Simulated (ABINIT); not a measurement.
## Beyond one shot: SnS2 (P6_3mc)

How far does self-consistency move the gap of SnS2 (P6_3mc)?

Calculated with ABINIT 10.8.3; PBEsol and many-body steps on it, plane waves.

## (1) Set-up

Symmetry: P6_3mc, No. 186, hexagonal system. The conventional cell has a = 3.676 Å, b = 3.676 Å, c = 12.339 Å, α = 90.00°, β = 90.00°, γ = 120.00°. Nearest to Sn lie 6 S at 2.58 Å. Nearest to S lie 3 Sn at 2.58 Å. Nearest to S lie 3 Sn at 2.58 Å. Farther neighbours and most contacts between anions are not listed.

The cell and positions are those that the Materials Project relaxed with its own functionals (PBE, PBE+U or r2SCAN), kept fixed. This is not the form that SnS2 usually takes at ambient conditions.

## (2) Empty states on the mesh, 3×3×1 mesh, 183 bands

This step: ABINIT 10.8.3; DFT, PBEsol, plane waves, norm-conserving pseudopotentials.

The sums over transitions need many empty states on a uniform mesh; this step solves for them.

run.abi reads:

```
acell 3*1.0 Angstrom
rprim 
  3.675846880480 -0.000000000020 0.000000000000
  -1.837923440222 3.183376778928 0.000000000000
  0.000000000000 0.000000000000 12.338948620000
ntypat 2
znucl 50 16
natom 6
typat 1 1 2 2 2 2
xred 
  0.333333333333 0.666666666667 0.625000000000
  0.666666666667 0.333333333333 0.125000000000
  0.666666666667 0.333333333333 0.743404120000
  0.333333333333 0.666666666667 0.243404120000
  0.000000000000 0.000000000000 0.006587810000
  0.000000000000 0.000000000000 0.506587810000
pp_dirpath "pseudos"
pseudos "Sn.upf, S.upf"
ecut 38
ngkpt 3 3 1
nshiftk 1
shiftk 0 0 0
kptopt 1
chksymbreak 0
iscf -2
irdden 1
istwfk *1
nband 183
nbdbuf 16
tolwfr 1e-09
nstep 60
prtvol 0
indata_prefix "in"
outdata_prefix "out"
tmpdata_prefix "tmp"
```

Started as:

```console
OMP_NUM_THREADS=2 mpirun -n 3 abinit run.abi > log
```

Numbers of over 12 decimals in the logs are rounded to 6 here.

The log of the run:

```text
.Version 10.8.3 of ABINIT. v10.8.2 released Aug 2026.

 Symmetries : space group P6_3 m c (#186); Bravais hP (primitive hexag.)
[... echo of the input left out ...]
== DATASET  1 ==================================================================
-   mpi_nproc: 3, omp_nthreads: 2 (-1 if OMP is not activated)

--- !DatasetInfo
iteration_state: {dtset: 1, }
dimensions: {natom: 6, nkpt: 3, mband: 183, nsppol: 1, nspinor: 1, nspden: 1, mpw: 11033, }
cutoff_energies: {ecut:  38.0, pawecutdg:  -1.0, }
[...]
1.88244    1.89569    1.89857    1.89857    1.92384    1.92384    1.95615    1.95798
   1.95798    1.97720    1.98641    1.98641    1.99315    1.99316    1.99626    2.00581
   2.00582    2.00605    2.02463    2.02482    2.02635    2.03847    2.04029
 prteigrs : prtvol=0 or 1, do not print more k-points.

== END DATASET(S) ==============================================================
================================================================================

 -outvars: echo values of variables after computation  --------
            nband         183
             nkpt           3
          spgroup         186
 [... the other variables as echoed above ...]

 Calculation completed.
```

It took 1.7 min on 3 MPI ranks of Arm Neoverse N1, shared host; peak memory 0.42 GiB; 7.7 min of CPU time.

This step gave:

| Quantity | Value |
| --- | --- |
| gap | 1.901 eV |
| k of the valence top | 0, 0, 0 |
| k of the conduction bottom | 0.3333, 0, 0 |
| least direct gap | 1.958 eV |
| k points computed | 3 |
| lowest point of the top converged band, above the valence top | 48.04 eV |

On this mesh the gap is 1.901 eV.

The density comes from a self-consistent run that is not shown.

## (3) Screening, 3×3×1 mesh, 167 bands, screening to 130.6 eV

The RPA dielectric matrix is built and inverted for each q.

This step: RPA screening on PBEsol, plane waves, norm-conserving pseudopotentials.

Edit run.abi of step 2 so:

```diff
@@ -24,10 +24,11 @@
 chksymbreak 0
-iscf -2
-irdden 1
 istwfk *1
-nband 183
-nbdbuf 16
-tolwfr 1e-09
-nstep 60
-prtvol 0
+occopt 1
+irdwfk 1
+optdriver 3
+nband 167
+ecuteps 4.8
+inclvkb 2
+awtr 1
+symchi 1
 indata_prefix "in"
```

Started as:

```console
OMP_NUM_THREADS=1 mpirun -n 8 abinit run.abi > log
```

The log of the run:

```text
.Version 10.8.3 of ABINIT. v10.8.2 released Aug 2026.

 Symmetries : space group P6_3 m c (#186); Bravais hP (primitive hexag.)
[... echo of the input left out ...]
== DATASET  1 ==================================================================
-   mpi_nproc: 8, omp_nthreads: 1 (-1 if OMP is not activated)

--- !DatasetInfo
iteration_state: {dtset: 1, }
dimensions: {natom: 6, nkpt: 3, mband: 167, nsppol: 1, nspinor: 1, nspden: 1, mpw: 11033, }
cutoff_energies: {ecut:  38.0, pawecutdg:  -1.0, }
electrons: {nelect:   6.80000000E+01, charge:   0.00000000E+00, occopt:   1.00000000E+00, tsmear:   1.00000000E-02, }

 SCREENING: Calculation of the susceptibility and dielectric matrices

 Based on a program developped by R.W. Godby, V. Olevano, G. Onida, and L. Reining.
 Incorporated in ABINIT by V. Olevano, G.-M. Rignanese, and M. Torrent.
.Using double precision arithmetic ; gwpc =  8

[... cell and pseudopotentials left out ...]
--------------------------------------------------------------------------------

 ==== K-mesh for the wavefunctions ====
 Number of points in the irreducible wedge :     3
[... list of points left out ...]
 Together with 12 symmetry operations and time-reversal symmetry
 yields     9 points in the full Brillouin Zone.

 ==== Q-mesh for the screening function ====
 Number of points in the irreducible wedge :     3
[... list of points left out ...]
 Together with 12 symmetry operations and time-reversal symmetry
 yields     9 points in the full Brillouin Zone.

 setmesh: FFT mesh size selected  =    24x   24x   90
          total number of points  =        51840

 vcoul_init : cutoff-mode = AUXILIARY_FUNCTION
 q-points for optical limit:   1
     1)      0.000010    0.000020    0.000030

- screening: taking advantage of time-reversal symmetry
- Maximum band index for partially occupied states nbvw = 34
- Remaining bands to be divided among processors   nbcw = 133
- Number of bands treated by each node ~16

 Number of electrons calculated from density =   68.0000; Expected =   68.0000
 average of density, n =  0.069789
 r_s =    1.5067
 omega_plasma =   25.4830 [eV]

 calculating chi0 at frequencies [eV] :
  1    0.000000E+00    0.000000E+00
  2    0.000000E+00    2.548296E+01

--------------------------------------------------------------------------------
  q-point number  1        q = ( 0.000000, 0.000000, 0.000000) [r.l.u.]
--------------------------------------------------------------------------------
[... chi0 elements left out ...]
 For q-point:  0.000010 0.000020 0.000030
  dielectric constant =  12.3024
  dielectric constant without local fields =  13.9266

  Average fulfillment of the sum rule on Im[epsilon] for q-point    1 :     56.95  [%]
[... wings left out ...]
  q-point number  2        q = ( 0.333333, 0.000000, 0.000000) [r.l.u.]
--------------------------------------------------------------------------------
[... chi0 elements left out ...]
  Average fulfillment of the sum rule on Im[epsilon] for q-point    2 :     54.98  [%]

 [... 1 further q-points ...]
```

Elapsed: 59 s, on 8 MPI ranks; peak memory 2.4 GiB.

Numbers from this step:

```yaml
eps_infinity_with_local_fields_on_this_mesh_along_the_program_s_q_direction: 12.30
the_same_without_local_fields: 13.93
plasma_frequency: 25.48 eV
plane_waves_in_the_screening_matrix: 497
```

Local fields lower ε∞ by 12 %. On a Γ-centred mesh this coarse the value itself is usually too large, while a short band sum pulls it down.

## (4) G0W0

The self-energy is evaluated for the states that the input lists, and the levels follow from it, in one-shot runs by the linearised quasiparticle equation.

This step: G0W0 on PBEsol, plane waves, norm-conserving pseudopotentials.

Edit run.abi of step 3 so:

```diff
@@ -27,8 +27,17 @@
 irdwfk 1
-optdriver 3
+optdriver 4
 nband 167
+gwcalctyp 0
+ecutsigx 38
+symsigma 1
+nkptgw 2
+kptgw 
+  0.0000000000 0.0000000000 0.0000000000
+  0.3333333333 0.0000000000 0.0000000000
+bdgw 
+  32 36
+  33 36
 ecuteps 4.8
-inclvkb 2
-awtr 1
-symchi 1
+irdscr 1
+ppmodel 1
 indata_prefix "in"
```

The log of the run:

```text
.Version 10.8.3 of ABINIT. v10.8.2 released Aug 2026.

 Symmetries : space group P6_3 m c (#186); Bravais hP (primitive hexag.)
[... echo of the input left out ...]
== DATASET  1 ==================================================================
-   mpi_nproc: 8, omp_nthreads: 1 (-1 if OMP is not activated)

--- !DatasetInfo
iteration_state: {dtset: 1, }
dimensions: {natom: 6, nkpt: 3, mband: 167, nsppol: 1, nspinor: 1, nspden: 1, mpw: 11033, }
cutoff_energies: {ecut:  38.0, pawecutdg:  -1.0, }
electrons: {nelect:   6.80000000E+01, charge:   0.00000000E+00, occopt:   1.00000000E+00, tsmear:   1.00000000E-02, }

 SIGMA: Calculation of the GW corrections

 Based on a program developped by R.W. Godby, V. Olevano, G. Onida, and L. Reining.
 Incorporated in ABINIT by V. Olevano, G.-M. Rignanese, and M. Torrent.
.Using double precision arithmetic ; gwpc =  8

[... cell and pseudopotentials left out ...]
--------------------------------------------------------------------------------

 ==== K-mesh for the wavefunctions ====
 Number of points in the irreducible wedge :     3
[... list of points left out ...]
 Together with 12 symmetry operations and time-reversal symmetry
 yields     9 points in the full Brillouin Zone.

 ==== Q-mesh for screening function ====
 Number of points in the irreducible wedge :     3
[... list of points left out ...]
 Together with 12 symmetry operations and time-reversal symmetry
 yields     9 points in the full Brillouin Zone.

 vcoul_init : cutoff-mode = AUXILIARY_FUNCTION
 q-points for optical limit:   1
     1)      0.000010    0.000020    0.000030
 setmesh: FFT mesh size selected  =    45x   45x  144
          total number of points  =       291600

 Number of electrons calculated from density =   68.0000; Expected =   68.0000
 average of density, n =  0.069789
 r_s =    1.5067
 omega_plasma =   25.4830 [eV]

 === KS Band Gaps ===
  >>>> For spin  1
   Minimum direct gap =   1.9581 [eV], located at k-point      :   0.0000  0.0000  0.0000
   Fundamental gap    =   1.9007 [eV], Top of valence bands at :   0.0000  0.0000  0.0000
                                       Bottom of conduction at :   0.3333  0.0000  0.0000
 SIGMA fundamental parameters:
 PLASMON POLE MODEL  1
 number of plane-waves for SigmaX                11033
 number of plane-waves for SigmaC and W            497
 number of plane-waves for wavefunctions         11033
 number of bands                                   167
 number of independent spin polarizations            1
 number of spinorial components                      1
 number of k-points in IBZ                           3
 number of q-points in IBZ                           3
 number of symmetry operations                      12
 number of k-points in BZ                            9
 number of q-points in BZ                            9
 number of frequencies for dSigma/dE                 9
 frequency step for dSigma/dE [eV]                0.25
 number of omega for Sigma on real axis              0
 max omega for Sigma on real axis  [eV]           0.00
 zcut for avoiding poles [eV]                     0.10

 EPSILON^-1 parameters (SCR file):
 dimension of the eps^-1 matrix on file            497
 dimension of the eps^-1 matrix used               497
 number of plane-waves for wavefunctions         11033
 number of bands                                   167
 number of q-points in IBZ                           3
 number of frequencies                               2
 number of real frequencies                          1
 number of imag frequencies                          1

 matrix elements of self-energy operator (all in [eV])

 Perturbative Calculation

--- !SelfEnergy_ee
iteration_state: {dtset: 1, }
kpoint     : [   0.000,    0.000,    0.000, ]
spin       : 1
KS_gap     :    1.958
QP_gap     :    3.054
Delta_QP_KS:    1.096
data: !SigmaeeData |
     Band     E0 <VxcDFT>   SigX SigC(E0)      Z dSigC/dE  Sig(E)    E-E0       E
       32   3.733 -13.600 -16.567   2.442   0.766  -0.306 -14.002  -0.402   3.331
       33   3.733 -13.600 -16.567   2.442   0.766  -0.306 -14.002  -0.402   3.331
       34   3.833 -13.191 -16.329   2.535   0.764  -0.308 -13.652  -0.461   3.372
       35   5.791 -12.841  -8.712  -3.330   0.794  -0.260 -12.206   0.634   6.425
       36   6.769 -13.733  -9.378  -3.415   0.787  -0.270 -12.993   0.739   7.508

--- !SelfEnergy_ee
iteration_state: {dtset: 1, }
kpoint     : [   0.333,    0.000,    0.000, ]
spin       : 1
KS_gap     :    1.982
QP_gap     :    3.040
Delta_QP_KS:    1.058
data: !SigmaeeData |
     Band     E0 <VxcDFT>   SigX SigC(E0)      Z dSigC/dE  Sig(E)    E-E0       E
       33   3.705 -13.124 -16.233   2.501   0.766  -0.306 -13.589  -0.465   3.240
       34   3.752 -13.474 -16.427   2.411   0.766  -0.306 -13.889  -0.415   3.337
       35   5.733 -12.635  -8.694  -3.128   0.791  -0.264 -11.992   0.643   6.376
       36   5.996 -12.763  -8.698  -3.221   0.791  -0.265 -12.096   0.667   6.663

== END DATASET(S) ==============================================================
================================================================================

 -outvars: echo values of variables after computation  --------
           etotal      0.0000000000E+00
            nband         167
             nkpt           3
          spgroup         186
 [... the other variables as echoed above ...]

 Calculation completed.
```

Wall time 26 s (8 MPI ranks); peak memory 2.4 GiB.

Numbers from this step:

* G0W0 gap on the points computed: 3.004 eV
* starting gap on the mesh: 1.901 eV
* k of the valence top: 0, 0, 0
* k of the conduction bottom: 0.3333, 0, 0
* Z at the valence top: 0.764
* Z at the conduction bottom: 0.791
* least direct G0W0 gap on the computed points: 3.039 eV

The gap on the mesh goes from 1.90 eV to 3.00 eV, a correction of +1.10 eV.

## (5) evGW0, cycle 1

This step: evGW0 on PBEsol, plane waves, norm-conserving pseudopotentials.

Edit run.abi of step 4 so:

```diff
@@ -29,6 +29,6 @@
 nband 167
-gwcalctyp 0
+gwcalctyp 10
 ecutsigx 38
 symsigma 1
-nkptgw 2
+nkptgw 3
 kptgw 
@@ -36,5 +36,7 @@
   0.3333333333 0.0000000000 0.0000000000
+  0.3333333333 0.3333333333 0.0000000000
 bdgw 
-  32 36
-  33 36
+  23 40
+  23 40
+  23 40
 ecuteps 4.8
```

The log of the run:

```text
.Version 10.8.3 of ABINIT. v10.8.2 released Aug 2026.

 Symmetries : space group P6_3 m c (#186); Bravais hP (primitive hexag.)
[... echo of the input left out ...]
== DATASET  1 ==================================================================
-   mpi_nproc: 8, omp_nthreads: 1 (-1 if OMP is not activated)

--- !DatasetInfo
iteration_state: {dtset: 1, }
dimensions: {natom: 6, nkpt: 3, mband: 167, nsppol: 1, nspinor: 1, nspden: 1, mpw: 11033, }
cutoff_energies: {ecut:  38.0, pawecutdg:  -1.0, }
electrons: {nelect:   6.80000000E+01, charge:   0.00000000E+00, occopt:   1.00000000E+00, tsmear:   1.00000000E-02, }

 SIGMA: Calculation of the GW corrections

 Based on a program developped by R.W. Godby, V. Olevano, G. Onida, and L. Reining.
 Incorporated in ABINIT by V. Olevano, G.-M. Rignanese, and M. Torrent.
.Using double precision arithmetic ; gwpc =  8

[... cell and pseudopotentials left out ...]
--------------------------------------------------------------------------------

 ==== K-mesh for the wavefunctions ====
 Number of points in the irreducible wedge :     3
[... list of points left out ...]
 Together with 12 symmetry operations and time-reversal symmetry
 yields     9 points in the full Brillouin Zone.

 ==== Q-mesh for screening function ====
 Number of points in the irreducible wedge :     3
[... list of points left out ...]
 Together with 12 symmetry operations and time-reversal symmetry
 yields     9 points in the full Brillouin Zone.

 vcoul_init : cutoff-mode = AUXILIARY_FUNCTION
 q-points for optical limit:   1
     1)      0.000010    0.000020    0.000030
 setmesh: FFT mesh size selected  =    45x   45x  144
          total number of points  =       291600

 Number of electrons calculated from density =   68.0000; Expected =   68.0000
[...]
--- !SelfEnergy_ee
iteration_state: {dtset: 1, }
kpoint     : [   0.333,    0.000,    0.000, ]
spin       : 1
KS_gap     :    1.982
QP_gap     :    3.040
Delta_QP_KS:    1.058
data: !SigmaeeData |
     Band     E_DFT   <VxcDFT>   E(N-1)  <Hhartree>   SigX  SigC[E(N-1)]    Z     dSigC/dE  Sig[E(N)]  DeltaE  E(N)_pert E(N)_diago
[...]
--- !SelfEnergy_ee
iteration_state: {dtset: 1, }
kpoint     : [   0.333,    0.333,    0.000, ]
spin       : 1
KS_gap     :    3.014
QP_gap     :    4.145
Delta_QP_KS:    1.130
data: !SigmaeeData |
     Band     E_DFT   <VxcDFT>   E(N-1)  <Hhartree>   SigX  SigC[E(N-1)]    Z     dSigC/dE  Sig[E(N)]  DeltaE  E(N)_pert E(N)_diago
[...]
39     9.864   -11.070     9.864    20.934    -6.212    -4.132     0.797    -0.255   -10.491     0.579    10.443    10.591
       40    10.775   -12.597    10.775    23.371    -7.237    -4.403     0.774    -0.292   -11.856     0.741    11.515    11.731

 New Fermi energy :        1.796208E-01 Ha ,    4.887731E+00 eV

 === QP Band Gaps ===
  >>>> For spin  1
   Minimum direct gap =   3.3362 [eV], located at k-point      :   0.3333  0.0000  0.0000
   Fundamental gap    =   3.3163 [eV], Top of valence bands at :   0.0000  0.0000  0.0000
                                       Bottom of conduction at :   0.3333  0.0000  0.0000

 writing QP data on file : out_QPS

 Convergence of QP corrections
 >>>>> For spin  1 <<<<<
.  kptgw no:  1; Maximum DeltaE = (   0.000   0.000) for band index: 18
.  kptgw no:  2; Maximum DeltaE = (   0.739  -0.000) for band index: 18
.  kptgw no:  3; Maximum DeltaE = (   0.667   0.000) for band index: 18

== END DATASET(S) ==============================================================
================================================================================

 -outvars: echo values of variables after computation  --------
           etotal      0.0000000000E+00
            nband         167
             nkpt           3
          spgroup         186
 [... the other variables as echoed above ...]

 Calculation completed.
```

Wall time 2.1 min (8 MPI ranks); peak memory 4.4 GiB; 17 min of CPU time.

Numbers from this step:

```yaml
quasiparticle_gap_on_the_points_computed: 3.316 eV
gap_of_the_density_functional_on_the_mesh: 1.901 eV
k_of_the_valence_top: 0, 0, 0
k_of_the_conduction_bottom: 0.3333, 0, 0
z_at_the_valence_top: 0.764
z_at_the_conduction_bottom: 0.791
least_direct_quasiparticle_gap_on_the_computed_points: 3.336 eV
```

Against G0W0 in ABINIT (3×3×1 mesh, 167 bands, screening to 130.6 eV, Godby-Needs plasmon pole), the gap moves by +0.312 eV. This first cycle still uses the starting levels; it takes the full correction, at all points of the mesh, and its linearised value is 3.004 eV.

## (6) evGW0, cycle 2

The corrected levels of the last cycle go back in.

Edit run.abi of step 5 so:

```diff
@@ -44,2 +44,3 @@
 ppmodel 1
+irdqps 1
 indata_prefix "in"
```

The log of the run:

```text
.Version 10.8.3 of ABINIT. v10.8.2 released Aug 2026.

 Symmetries : space group P6_3 m c (#186); Bravais hP (primitive hexag.)
[... echo of the input left out ...]
== DATASET  1 ==================================================================
-   mpi_nproc: 8, omp_nthreads: 1 (-1 if OMP is not activated)

--- !DatasetInfo
iteration_state: {dtset: 1, }
dimensions: {natom: 6, nkpt: 3, mband: 167, nsppol: 1, nspinor: 1, nspden: 1, mpw: 11033, }
cutoff_energies: {ecut:  38.0, pawecutdg:  -1.0, }
[...]
Convergence of QP corrections
 >>>>> For spin  1 <<<<<
.  kptgw no:  1; Maximum DeltaE = (   0.000   0.000) for band index: 14
.  kptgw no:  2; Maximum DeltaE = (  -0.120   0.000) for band index: 18
.  kptgw no:  3; Maximum DeltaE = (  -0.106   0.000) for band index: 18

== END DATASET(S) ==============================================================
================================================================================

 -outvars: echo values of variables after computation  --------
           etotal      0.0000000000E+00
            nband         167
             nkpt           3
          spgroup         186
 [... the other variables as echoed above ...]

 Calculation completed.
```

It took 2.1 min on 8 MPI ranks; peak memory 4.4 GiB.

This step gave:

* quasiparticle gap on the points computed: 3.125 eV
* gap of the density functional on the mesh: 1.901 eV
* k of the valence top: 0, 0, 0
* k of the conduction bottom: 0.3333, 0, 0
* least direct quasiparticle gap on the computed points: 3.147 eV

Against the cycle before, the gap moves by −0.191 eV.

[end of part 1 of 3]

[Paths, hosts, dates, memory and timing lines, banners, echoed tables and standing remarks are left out of the program output.]

[Logs are printed without paths, hosts, clocks, repeated set-up lines and the standing remarks that a program may print on its own settings, such as how far it seeks lower states.]

[Runs of the session that timed out or met a known fault of the program may be left out.]

[Hosts, paths, dates, database ids (printed as entryN), source tags and the programs' standing remarks are cut or masked in the printed files.]

[G0W0 gaps are taken among the corrected bands and points alone; a level outside them can change the order at an edge.]

[Where the unnamed code stands beside ABINIT at settings called matched, ABINIT's density can come from a denser mesh and the files from another edition; pairs whose starting gaps differed by over 0.03 eV were left out, so agreement reads better than it is.]
